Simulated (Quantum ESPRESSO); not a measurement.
# Magnetic state of Sr2Fe2S2OF2 from several starts, part 2 of 2

A self-consistent run ends on one state, which hangs on the start. Several orders of Sr2Fe2S2OF2 are started in Quantum ESPRESSO and their energies compared.

Quantum ESPRESSO 7.5; PBE with U = 4.5 eV on Fe d (ortho-atomic projectors); plane waves with GBRV 1.5 PBE potentials, no spin-orbit coupling.

So far, absolute magnetization (μB): step 2 (start 1: ferro ++) 8.04.

### 3. Run 2, typed as antiferro +−

Input file pw.in:

```
&CONTROL
  calculation = 'scf'
  prefix = 'pwscf'
  outdir = './tmp'
  pseudo_dir = './pseudo'
  disk_io = 'nowf'
/
&SYSTEM
  ibrav = 0
  celldm(1) = 8
  nat = 9
  ntyp = 6
  ecutwfc = 40
  ecutrho = 280
  nbnd = 55
  occupations = 'smearing'
  smearing = 'fd'
  degauss = 0.00367493
  nspin = 2
  starting_magnetization(1) = 0
  starting_magnetization(2) = 0.25
  starting_magnetization(3) = -0.25
  starting_magnetization(4) = 0
  starting_magnetization(5) = 0
  starting_magnetization(6) = 0
/
&ELECTRONS
  conv_thr = 1.8d-08
  electron_maxstep = 150
  mixing_beta = 0.3
/
ATOMIC_SPECIES
Sr     87.6200 sr_pbe_v1.uspp.F.UPF
Fe1    55.8450 fe_pbe_v1.5.uspp.F.UPF
Fe2    55.8450 fe_pbe_v1.5.uspp.F.UPF
S      32.0600 s_pbe_v1.4.uspp.F.UPF
O      15.9990 o_pbe_v1.2.uspp.F.UPF
F      18.9984 f_pbe_v1.4.uspp.F.UPF
CELL_PARAMETERS alat
  -0.4771558464680    0.4771558464680    2.1257056744384
   0.4771558464680   -0.4771558464680    2.1257056744384
   0.4771558464680    0.4771558464680   -2.1257056744384
ATOMIC_POSITIONS crystal
Sr      0.6710000000    0.6710000000    0.0000000000
Sr      0.3290000000    0.3290000000    0.0000000000
Fe1     0.0000000000    0.5000000000    0.5000000000
Fe2     0.5000000000    0.0000000000    0.5000000000
S       0.0938100000    0.0938100000    0.0000000000
S       0.9061900000    0.9061900000    0.0000000000
O       0.5000000000    0.5000000000    0.0000000000
F       0.2500000000    0.7500000000    0.5000000000
F       0.7500000000    0.2500000000    0.5000000000
K_POINTS automatic
8 8 8 0 0 0
HUBBARD {ortho-atomic}
U Fe1-3d 4.5000
U Fe2-3d 4.5000
```

Command:

```bash
$ OMP_NUM_THREADS=1 mpirun -n 4 pw.x -nk 4 -in pw.in > pw.out
```

What it wrote:

```text
[banner, memory and clock lines left out]
Program PWSCF v.7.5 starts

     Message from routine setup:
     using ibrav=0 with symmetry is DISCOURAGED, use correct ibrav instead

     bravais-lattice index     =            0
     lattice parameter (alat)  =       8.0000  a.u.
     unit-cell volume          =     991.1824 (a.u.)^3
     number of atoms/cell      =            9
     number of atomic types    =            6
     number of electrons       =        84.00
     number of Kohn-Sham states=           55
     kinetic-energy cutoff     =      40.0000  Ry
     charge density cutoff     =     280.0000  Ry
     scf convergence threshold =      1.8E-08
     mixing beta               =       0.3000
     number of iterations used =            8  plain     mixing
     Exchange-correlation=  SLA  PW   PBX  PBC
                           (   1   4   3   4   0   0   0)
     Hubbard projectors: ortho-atomic
     Hubbard parameters of DFT+U (Dudarev formulation) in eV:
     U(Fe1-3d) =  4.5000
     U(Fe2-3d) =  4.5000

     Internal variables: lda_plus_u =T, lda_plus_u_kind = 0

     Internal variables: orbital_resolved =F, hub_pot_fix =F, apply_U = F

     celldm(1)=   8.000000  celldm(2)=   0.000000  celldm(3)=   0.000000
     celldm(4)=   0.000000  celldm(5)=   0.000000  celldm(6)=   0.000000

     crystal axes: (cart. coord. in units of alat)
               a(1) = (  -0.477156   0.477156   2.125706 )
               a(2) = (   0.477156  -0.477156   2.125706 )
               a(3) = (   0.477156   0.477156  -2.125706 )

     reciprocal axes: (cart. coord. in units 2 pi/alat)
               b(1) = ( -0.000000  1.047876  0.235216 )
               b(2) = (  1.047876 -0.000000  0.235216 )
               b(3) = (  1.047876  1.047876  0.000000 )

     PseudoPot. # 1 for Sr read from file:
     sr_pbe_v1.uspp.F.UPF
     Pseudo is Ultrasoft + core correction, Zval = 10.0

     PseudoPot. # 2 for Fe read from file:
     fe_pbe_v1.5.uspp.F.UPF
     Pseudo is Ultrasoft + core correction, Zval = 16.0

     PseudoPot. # 3 for Fe read from file:
     fe_pbe_v1.5.uspp.F.UPF
     Pseudo is Ultrasoft + core correction, Zval = 16.0

     PseudoPot. # 4 for S  read from file:
     s_pbe_v1.4.uspp.F.UPF
     Pseudo is Ultrasoft + core correction, Zval =  6.0

     PseudoPot. # 5 for O  read from file:
     o_pbe_v1.2.uspp.F.UPF
     Pseudo is Ultrasoft + core correction, Zval =  6.0

     PseudoPot. # 6 for F  read from file:
     f_pbe_v1.4.uspp.F.UPF
     Pseudo is Ultrasoft, Zval =  7.0

     atomic species   valence    mass     pseudopotential
     Sr               10.00    87.62000     Sr( 1.00)
     Fe1              16.00    55.84500     Fe( 1.00)
     Fe2              16.00    55.84500     Fe( 1.00)
     S                 6.00    32.06000     S ( 1.00)
     O                 6.00    15.99900     O ( 1.00)
     F                 7.00    18.99840     F ( 1.00)

     Starting magnetic structure
     atomic species   magnetization
     Sr              0.000
     Fe1             0.250
     Fe2            -0.250
     S               0.000
     O               0.000
     F               0.000

      8 Sym. Ops., with inversion, found

   Cartesian axes

     site n.     atom                  positions (alat units)
         1        Sr     tau(   1) = (  -0.0000000   0.0000000   2.8526970  )
         2        Sr     tau(   2) = (  -0.0000000   0.0000000   1.3987143  )
         3        Fe1    tau(   3) = (   0.4771558   0.0000000   0.0000000  )
         4        Fe2    tau(   4) = (   0.0000000   0.4771558   0.0000000  )
         5        S      tau(   5) = (   0.0000000  -0.0000000   0.3988249  )
         6        S      tau(   6) = (  -0.0000000   0.0000000   3.8525865  )
         7        O      tau(   7) = (   0.0000000   0.0000000   2.1257057  )
         8        F      tau(   8) = (   0.4771558  -0.0000000   1.0628528  )
         9        F      tau(   9) = (   0.0000000   0.4771558   1.0628528  )

     number of k points=    95  Fermi-Dirac smearing, width (Ry)=  0.0037
                       cart. coord. in units 2pi/alat
        k(    1) = (   0.0000000   0.0000000   0.0000000), wk =   0.0019531
        k(    2) = (   0.1309845   0.1309845   0.0000000), wk =   0.0078125
        k(    3) = (   0.2619689   0.2619689   0.0000000), wk =   0.0078125
        k(    4) = (   0.3929534   0.3929534   0.0000000), wk =   0.0078125
        k(    5) = (  -0.5239378  -0.5239378   0.0000000), wk =   0.0039062
        [... 90 further k-points ...]

     Dense  grid:    78531 G-vectors     FFT dimensions: (  96,  96,  96)

     Smooth grid:    33817 G-vectors     FFT dimensions: (  72,  72,  72)

     Check: negative core charge=   -0.000017
     Generating pointlists ...
     new r_m :   0.2407 (alat units)  1.9256 (a.u.) for type    1
     new r_m :   0.1968 (alat units)  1.5746 (a.u.) for type    2
     new r_m :   0.1968 (alat units)  1.5746 (a.u.) for type    3
     new r_m :   0.2565 (alat units)  2.0522 (a.u.) for type    4
     new r_m :   0.1968 (alat units)  1.5746 (a.u.) for type    5
     new r_m :   0.2407 (alat units)  1.9256 (a.u.) for type    6

     Initial potential from superposition of free atoms

     starting charge      81.9326, renormalised to      84.0000

     negative rho (up, down):  6.540E-02 6.540E-02

     STARTING HUBBARD OCCUPATIONS:

     =================== HUBBARD OCCUPATIONS ===================
     ------------------------ ATOM    3 ------------------------
     Tr[ns(  3)] (up, down, total) =   5.00000  0.00000  5.00000
     Atomic magnetic moment for atom   3 =   5.00000
     [... lines left out ...]
     ------------------------ ATOM    4 ------------------------
     Tr[ns(  4)] (up, down, total) =   0.00000  5.00000  5.00000
     Atomic magnetic moment for atom   4 =  -5.00000
     [... lines left out ...]
     Number of occupied Hubbard levels =   10.0000

     Atomic wfc used for Hubbard projectors are orthogonalized

     Starting wfcs are   72 randomized atomic wfcs

     Self-consistent Calculation

     iteration #  1     ecut=    40.00 Ry     beta= 0.30
     Davidson diagonalization with overlap
     ethr =  1.00E-02,  avg # of iterations =  5.8

     =================== HUBBARD OCCUPATIONS ===================
     ------------------------ ATOM    3 ------------------------
     Tr[ns(  3)] (up, down, total) =   4.95972  4.48409  9.44381
     Atomic magnetic moment for atom   3 =   0.47563
     [... lines left out ...]
     ------------------------ ATOM    4 ------------------------
     Tr[ns(  4)] (up, down, total) =   4.48465  4.95972  9.44437
     Atomic magnetic moment for atom   4 =  -0.47507
     [... lines left out ...]
     Number of occupied Hubbard levels =   18.8882

     negative rho (up, down):  6.444E-02 6.444E-02

     total energy              =    -789.07133726 Ry
     estimated scf accuracy    <      67.52980443 Ry

     total magnetization       =     0.00 Bohr mag/cell
     absolute magnetization    =     1.59 Bohr mag/cell

     iteration #  2     ecut=    40.00 Ry     beta= 0.30
     Davidson diagonalization with overlap
     ethr =  1.00E-02,  avg # of iterations =  7.9

     negative rho (up, down):  6.369E-02 6.369E-02

     total energy              =    -795.30977060 Ry
     estimated scf accuracy    <     453.11506788 Ry

     total magnetization       =     0.00 Bohr mag/cell
     absolute magnetization    =     0.15 Bohr mag/cell

     [... further iterations left out ...]

     iteration # 22     ecut=    40.00 Ry     beta= 0.30
     Davidson diagonalization with overlap
     ethr =  2.93E-10,  avg # of iterations =  3.0

     negative rho (up, down):  6.652E-02 6.652E-02

     total energy              =    -819.41165691 Ry
     estimated scf accuracy    <       0.00000006 Ry

     total magnetization       =     0.00 Bohr mag/cell
     absolute magnetization    =     7.59 Bohr mag/cell

     iteration # 23     ecut=    40.00 Ry     beta= 0.30
     Davidson diagonalization with overlap
     ethr =  7.60E-11,  avg # of iterations =  2.4

     negative rho (up, down):  6.653E-02 6.653E-02

     Magnetic moment per site  (integrated on atomic sphere of radius R)
     atom   1 (R=0.241)  charge=  7.0522  magn= -0.0000
     atom   2 (R=0.241)  charge=  7.0522  magn= -0.0000
     atom   3 (R=0.197)  charge= 13.2402  magn=  3.3218
     atom   4 (R=0.197)  charge= 13.2402  magn= -3.3217
     atom   5 (R=0.257)  charge=  4.7467  magn=  0.0000
     atom   6 (R=0.257)  charge=  4.7467  magn=  0.0000
     atom   7 (R=0.197)  charge=  5.5889  magn=  0.0000
     atom   8 (R=0.241)  charge=  7.2219  magn=  0.0000
     atom   9 (R=0.241)  charge=  7.2219  magn=  0.0000

     End of self-consistent calculation

     =================== HUBBARD OCCUPATIONS ===================
     ------------------------ ATOM    3 ------------------------
     Tr[ns(  3)] (up, down, total) =   4.91033  1.24799  6.15832
     Atomic magnetic moment for atom   3 =   3.66233
     [... lines left out ...]
     ------------------------ ATOM    4 ------------------------
     Tr[ns(  4)] (up, down, total) =   1.24800  4.91032  6.15832
     Atomic magnetic moment for atom   4 =  -3.66232
     [... lines left out ...]
     Number of occupied Hubbard levels =   12.3166

     Number of k-points >= 100: set verbosity='high' to print the bands.

     the Fermi energy is    10.3696 ev

!    total energy              =    -819.41165697 Ry
     estimated scf accuracy    <       0.00000001 Ry
     smearing contrib. (-TS)   =      -0.00000000 Ry
     internal energy E=F+TS    =    -819.41165697 Ry

     The total energy is F=E-TS. E is the sum of the following terms:
     one-electron contribution =    -553.13230970 Ry
     hartree contribution      =     315.46700061 Ry
     xc contribution           =    -138.63651116 Ry
     ewald contribution        =    -443.24765987 Ry
     Hubbard energy            =       0.13782315 Ry

     total magnetization       =     0.00 Bohr mag/cell
     absolute magnetization    =     7.59 Bohr mag/cell

     convergence has been achieved in  23 iterations
```

Wall time 28 min (4 MPI ranks of Arm Neoverse V1, shared host); peak memory 2.3 GiB; 1.8 h of CPU time.

Spin moment in the atom's sphere by atom:

```
atom  spin moment in the atom's sphere (μB)
 Sr1                                   0.00
 Sr2                                   0.00
 Fe3                                   3.32
 Fe4                                  -3.32
  S5                                   0.00
  S6                                   0.00
  O7                                   0.00
  F8                                   0.00
  F9                                   0.00
```

Numbers from this step:

```yaml
smearing_term_ts: 1.38e-11 eV
magnetization: 0 μB
absolute_magnetization: 7.589 μB
final_state: antiferromagnetic
```

Spin density in the ac plane of the conventional cell at fractional y = 0.000, with atoms of Sr and Fe and S and O and F within 0.2 Å of it.

Ten even steps from '_' (-3.8 e/Å³) to '@' (3.6 e/Å³), each cell a mean:
```
++++++++++**######++++++++++
++++++++++++++++++++++++++++
++++++++++++++++++++++++++++
++++++++++++++++++++++++++++
++++++++++++++++++++++++++++
++++++++++++++++++++++++++++
++++++++++++++++++++++++++++
++++++++++++++++++++++++++++
++++++++++++++++++++++++++++
++++++++++++++++++++++++++++
++++++++++++++++++++++++++++
++++++++==--____..====++++++
++++++++====::::--==++++++++
++++++++++++++++++++++++++++
++++++++++++++++++++++++++++
++++++++++++++++++++++++++++
++++++++++++++++++++++++++++
++++++++++++++++++++++++++++
++++++++++++++++++++++++++++
++++++++++++++++++++++++++++
++++++++++++++++++++++++++++
++++++++++++++++++++++++++++
++++++++++++++++++++++++++++
++++++++++**@@@@##++++++++++
```
Columns run along a (4.0 Å), rows up along c (18.0 Å), edges of the conventional cell, whose origin can differ from the input's. Atoms in or near the plane, at fractional coordinates: Sr at (0.00, 0.67), Sr at (0.00, 0.33), Fe at (0.50, 0.00), Fe at (0.50, 0.50), S at (0.00, 0.09), S at (0.00, 0.91), O at (0.00, 0.50), F at (0.50, 0.25), F at (0.50, 0.75).

Valence density in the ac plane of the conventional cell at fractional y = 0.000, with atoms of Sr and Fe and S and O and F within 0.2 Å of it. It is the smooth field of the valence electrons, not physical close to the nuclei.

Ten steps, logarithmic in the rise over the least value, from '_' (0 e/Å³) to '@' (16 e/Å³), each cell a mean:
```
::::..::--**%%@@%%++::..::::
====----::....::....::--==--
======--....______..::--==--
--::::..____________....::--
__________..::::....________
______..--++%%%%##==::______
==--::..::++####**==::..::--
..++++--............::==++==
++++==::..__________..--++++
....____________________....
::::........----::........::
##**==::--##@@@@@@++::--++##
**++==::--**%%@@%%==::--==**
....______....::....____....
--::..________________..::::
==++++--..__________..==++++
==++++--....::::....::==++++
::::....--++%%%%##==::....::
________::++####**==..______
____________......__________
----::....__________..::----
==--==--::..______..::--==--
------::::::----::::::------
......::--##@@@@@@++::......
```
Columns run along a (4.0 Å), rows up along c (18.0 Å), edges of the conventional cell, whose origin can differ from the input's. Atoms in or near the plane, at fractional coordinates: Sr at (0.00, 0.67), Sr at (0.00, 0.33), Fe at (0.50, 0.00), Fe at (0.50, 0.50), S at (0.00, 0.09), S at (0.00, 0.91), O at (0.00, 0.50), F at (0.50, 0.25), F at (0.50, 0.75).

### 4. Start 3: no spin polarisation

Changes to pw.in since step 3:

```diff
@@ -11,3 +11,3 @@
   nat = 9
-  ntyp = 6
+  ntyp = 5
   ecutwfc = 40
@@ -18,9 +18,2 @@
   degauss = 0.00367493
-  nspin = 2
-  starting_magnetization(1) = 0
-  starting_magnetization(2) = 0.25
-  starting_magnetization(3) = -0.25
-  starting_magnetization(4) = 0
-  starting_magnetization(5) = 0
-  starting_magnetization(6) = 0
 /
@@ -33,4 +26,3 @@
 Sr     87.6200 sr_pbe_v1.uspp.F.UPF
-Fe1    55.8450 fe_pbe_v1.5.uspp.F.UPF
-Fe2    55.8450 fe_pbe_v1.5.uspp.F.UPF
+Fe     55.8450 fe_pbe_v1.5.uspp.F.UPF
 S      32.0600 s_pbe_v1.4.uspp.F.UPF
@@ -45,4 +37,4 @@
 Sr      0.3290000000    0.3290000000    0.0000000000
-Fe1     0.0000000000    0.5000000000    0.5000000000
-Fe2     0.5000000000    0.0000000000    0.5000000000
+Fe      0.0000000000    0.5000000000    0.5000000000
+Fe      0.5000000000    0.0000000000    0.5000000000
 S       0.0938100000    0.0938100000    0.0000000000
@@ -55,3 +47,2 @@
 HUBBARD {ortho-atomic}
-U Fe1-3d 4.5000
-U Fe2-3d 4.5000
+U Fe-3d 4.5000
```

What it wrote:

```text
     [... lines left out ...]
Program PWSCF v.7.5 starts
     [... lines left out ...]
     number of atoms/cell      =            9
     [... lines left out ...]
     number of electrons       =        84.00
     number of Kohn-Sham states=           55
     kinetic-energy cutoff     =      40.0000  Ry
     charge density cutoff     =     280.0000  Ry
     scf convergence threshold =      1.8E-08
     [... lines left out ...]
     16 Sym. Ops., with inversion, found
     [... lines left out ...]
     number of k points=    59  Fermi-Dirac smearing, width (Ry)=  0.0037
     [... lines left out ...]
     iteration # 21     ecut=    40.00 Ry     beta= 0.30
     [... lines left out ...]
     Tr[ns(  3)] =   6.39689
     [... lines left out ...]
     Tr[ns(  4)] =   6.39689
     [... lines left out ...]
     the Fermi energy is    10.0350 ev
!    total energy              =    -819.09307962 Ry
     estimated scf accuracy    <          3.4E-09 Ry
     smearing contrib. (-TS)   =      -0.00000000 Ry
     [... lines left out ...]
     convergence has been achieved in  21 iterations
```

Elapsed: 8.2 min, on 4 MPI ranks; peak memory 1.1 GiB; 33 min of CPU time.

Read from the output:

| Item | Value |
| --- | --- |
| smearing term TS | 3.92e-8 eV |
| final state | non-magnetic (no spin polarisation) |

### 5. The states side by side

An order is kept where moments of 0.15 μB or more survive with the typed signs; meshes match where a doubled cell samples the same k points as the first cell.

Orders:

```
               start        final state  typed order kept  energy over the lowest (meV a seeded atom)  largest site moment (μB)  net moment (μB a cell of the first run)  mesh matched  CPU time (s)
            ferro ++      ferromagnetic               yes                                       60.58                     3.351                                        8           yes          3876
        antiferro +-  antiferromagnetic               yes                                           0                     3.322                                        0           yes          6657
no spin polarisation       non-magnetic                 -                                        2167                         0                                        0           yes          1973
```

### 6. Occupations of the corrected shells in the lowest state

Occupations of the Hubbard shells:

```
block  type  shell  spin  electrons             occupation numbers
    3   Fe1     3d    up       4.91  0.973 0.979 0.981 0.986 0.991
    3   Fe1     3d  down      1.248  0.036 0.042 0.091 0.136 0.943
    4   Fe2     3d    up      1.248  0.036 0.042 0.091 0.136 0.943
    4   Fe2     3d  down       4.91  0.973 0.979 0.981 0.986 0.991
```

### 7. What came out

- lowest state found: antiferromagnetic (from antiferro +-)
- largest site moment: 3.32 μB
- next state with moments: ferromagnetic, 60.6 meV a seeded atom higher
- state without moments (under the same U): 2167 meV a seeded atom higher

In words: Under a U the spinless run pays the Hubbard penalty of a partly filled shell, so its energy overstates what forming the moments gains. This is the lowest of 3 collinear or spinless starts, no proof of the ground state.

[Logs and program files are shortened in this print: banners, set-up blocks, solver, clock and traceback lines can be left out without a mark of their own.]

[Logs are printed without paths, hosts, clocks, repeated set-up lines and the standing remarks that a program may print on its own settings, such as how far it seeks lower states.]

[Hosts, paths, dates, database ids (printed as entryN), source tags and the programs' standing remarks are cut or masked in the printed files.]

[Where a cell is said to come from a database of computed structures, the database is the Materials Project.]
